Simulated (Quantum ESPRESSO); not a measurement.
# Energy-loss spectra of PbS (Galena) at finite momentum

What would EELS show for PbS (Galena) at finite q? The cell comes from an older database entry, whose edges can differ from later determinations, mostly by under a per cent.

Method: DFT, PBE, plane waves with norm-conserving potentials (PseudoDojo), scalar-relativistic, Liouville-Lanczos linear response at finite momentum transfer, in Quantum ESPRESSO 7.5.

Report form: the programs' logs are mostly left out.

The database entry behind the starting cell differs from later determinations by our own check (about 0.1 % short), so it need not match the best structure at ambient conditions.

## 1. The starting structure

Symmetry: Fm-3m, No. 225, cubic system. The conventional cell has a = 5.931 Å, b = 5.931 Å, c = 5.931 Å, α = 90.00°, β = 90.00°, γ = 90.00°. Nearest to Pb lie 6 S at 2.97 Å. Nearest to S lie 6 Pb at 2.97 Å. Farther neighbours and most contacts between anions are not listed.

## 2. Ground state

First the ground state: is it a metal or has it a gap?

This step: DFT, PBE, plane waves with norm-conserving potentials (PseudoDojo), scalar-relativistic, ground state (Quantum ESPRESSO 7.5).

The input, scf.in:

```
&control
  calculation = 'scf'
  prefix = 'x'
  outdir = './tmp'
  pseudo_dir = './'
  verbosity = 'high'
/
&system
  ibrav = 0
  nat = 2
  ntyp = 2
  ecutwfc = 70
  occupations = 'smearing'
  smearing = 'fd'
  degauss = 0.003675
  nbnd = 14
/
&electrons
  conv_thr = 1e-09
  electron_maxstep = 100
/
ATOMIC_SPECIES
  Pb 1.0 Pb.upf
  S 1.0 S.upf
CELL_PARAMETERS angstrom
  0.000000000000 2.965750000000 2.965750000000
  2.965750000000 0.000000000000 2.965750000000
  2.965750000000 2.965750000000 0.000000000000
ATOMIC_POSITIONS crystal
  Pb 0.000000000000 0.000000000000 0.000000000000
  S 0.500000000000 0.500000000000 0.500000000000
K_POINTS automatic
  7 7 7 0 0 0
```

Started as:

```sh
mpirun -n 4 pw.x -nk 4 -in scf.in
```

It took 11 s on 4 MPI ranks of Arm Neoverse N1, shared host; peak memory 0.07 GiB.

Numbers from this step:

```
total energy           : -162.9 Ry
gap on the k-mesh      : 0.9583 eV
direct gap on the mesh : 0.9583 eV
```

There is a gap, 0.96 eV on this mesh (points off the mesh can give less).

## 3. Ground state with the final occupations

The ground state once more, with the occupations that the first run showed to fit.

Edit scf.in of step 2 so:

```diff
@@ -12,6 +12,3 @@
   ecutwfc = 70
-  occupations = 'smearing'
-  smearing = 'fd'
-  degauss = 0.003675
-  nbnd = 14
+  occupations = 'fixed'
 /
```

Started as:

```sh
mpirun -n 4 pw.x -nk 4 -in scf.in
```

Elapsed: 8.3 s, on 4 MPI ranks; peak memory 0.07 GiB; 33 s of CPU time.

## 4. Loss function, TDDFT

At finite momentum transfer the loss function −Im 1/ε shows plasmons and single-particle transitions.

This step: DFT, PBE, plane waves with norm-conserving potentials (PseudoDojo), scalar-relativistic, Liouville-Lanczos linear response at finite momentum transfer (Quantum ESPRESSO 7.5).

The input, eels.in:

```
&lr_input
  prefix = 'x'
  outdir = './tmp'
  restart = .false.
/
&lr_control
  calculator = 'lanczos'
  itermax = 300
  q1 = 0.20026
  q2 = 0.0
  q3 = 0.0
  approximation = 'TDDFT'
  pseudo_hermitian = .true.
/
```

The input, spectrum.in:

```
&lr_input
  prefix = 'x'
  outdir = './tmp'
  eels = .true.
  itermax0 = 300
  itermax = 20000
  extrapolation = 'osc'
  epsil = 0.02205
  units = 1
  start = 0.0
  end = 40
  increment = 0.08
/
```

Started as:

```sh
mpirun -n 4 turbo_eels.x -nk 4 -in eels.in
turbo_spectrum.x -in spectrum.in
```

It took 6.9 min on 4 MPI ranks; peak memory 0.18 GiB.

Numbers from this step:

```
f-sum rule violated by                                    : 53.6 %
centre of weight of the strongest loss peak in the window : 14.92 eV
```

|q| = 0.30 Å⁻¹. The momentum lies along (1.00, 0.00, 0.00); sum at mesh points, not converged in k. Table of loss function −Im 1/ε(q,E), q = 0.30 Å⁻¹ by energy loss; read off at these points:

energy loss (eV), loss function −Im 1/ε(q,E), q = 0.30 Å⁻¹ and a bar from the least value:
```
      0.0       0.00 
      1.0       0.00 
      2.0       0.01 
      3.0       0.01 
      4.0       0.02 
      5.0       0.05 #
      6.0       0.15 ###
      7.0       0.20 ####
      8.0       0.25 #####
      9.0       0.31 ######
     10.0       0.41 ########
     11.0       0.57 ##########
     12.0       0.83 ###############
     13.0       1.20 ######################
     14.0       1.56 #############################
     14.6       1.63 ##############################
     15.0       1.59 #############################
     16.0       1.35 #########################
     17.0       1.08 ####################
     18.0       0.91 #################
     19.0       0.82 ###############
     20.0       0.79 ###############
     21.0       0.79 ##############
     22.0       0.78 ##############
     23.0       0.74 ##############
     24.0       0.67 ############
     25.0       0.60 ###########
     26.0       0.53 ##########
     27.0       0.48 #########
     28.0       0.43 ########
     29.0       0.39 #######
     30.0       0.34 ######
     31.0       0.30 ######
     32.0       0.26 #####
     33.0       0.22 ####
     34.0       0.19 ####
     35.0       0.17 ###
     36.0       0.16 ###
     37.0       0.16 ###
     38.0       0.17 ###
     39.0       0.18 ###
     40.0       0.20 ####
```

The loss function −Im 1/ε(q,E), q = 0.30 Å⁻¹ has its highest peak at 14.6 eV.

## 5. Loss function, RPA

The inverse dielectric function at finite momentum is what electrons and inelastic X-rays measure.

Edit eels.in of step 4 so:

```diff
@@ -11,3 +11,3 @@
   q3 = 0.0
-  approximation = 'TDDFT'
+  approximation = 'RPA_with_CLFE'
   pseudo_hermitian = .true.
```

spectrum.in is that of step 4.

The job ended after 6.7 min (4 MPI ranks; peak memory 0.18 GiB).

Read-outs, printed or worked out from the files:

```
f-sum rule violated by                                    : 54.41 %
centre of weight of the strongest loss peak in the window : 14.78 eV
```

|q| = 0.30 Å⁻¹. The momentum lies along (1.00, 0.00, 0.00); sum at mesh points, not converged in k. The loss function −Im 1/ε(q,E), q = 0.30 Å⁻¹ by energy loss; read off at these points:

| energy loss (eV) | loss function −Im 1/ε(q,E), q = 0.30 Å⁻¹ |
| --- | --- |
| 0.0 | 0 |
| 2.0 | 0.00565 |
| 4.0 | 0.0169 |
| 6.0 | 0.151 |
| 8.0 | 0.261 |
| 10.0 | 0.437 |
| 12.0 | 0.873 |
| 14.0 | 1.52 |
| 14.4 | 1.55 |
| 16.0 | 1.26 |
| 18.0 | 0.868 |
| 20.0 | 0.757 |
| 22.0 | 0.727 |
| 24.0 | 0.632 |
| 26.0 | 0.529 |
| 28.0 | 0.457 |
| 30.0 | 0.374 |
| 32.0 | 0.271 |
| 34.0 | 0.192 |
| 36.0 | 0.155 |
| 38.0 | 0.154 |
| 40.0 | 0.185 |

The centre of weight of the strongest loss peak goes from 14.9 to 14.8 eV, at about the same cost.

## 6. Outcome

```json
{"centre of weight of the strongest loss peak in the window (loss function, TDDFT, q = 0.30 per Å)": "14.9 eV", "centre of weight of the strongest loss peak in the window (loss function, RPA, q = 0.30 per Å)": "14.8 eV"}
```

In words: The centre of weight of the loss peak changes by under 1 % in “loss function, RPA”. At q = 0.30 Å⁻¹ the loss function has distinct maxima near 14.6 eV. Heights and fine structure depend on the k-mesh and the broadening typed, and on the length of the Lanczos chain. Spin-orbit coupling is left out although heavy atoms are present. The window ends at 40 eV, and stronger loss can lie above it. Excitons are missing, and the PBE gap shifts the onset of loss.

[Machine, clock, banner and «Message from routine» lines are left out of the logs.]

[Logs are printed without paths, hosts, clocks, repeated set-up lines and the standing remarks that a program may print on its own settings, such as how far it seeks lower states.]

[Hosts, paths, dates, database ids (printed as entryN), source tags and the programs' standing remarks are cut or masked in the printed files.]
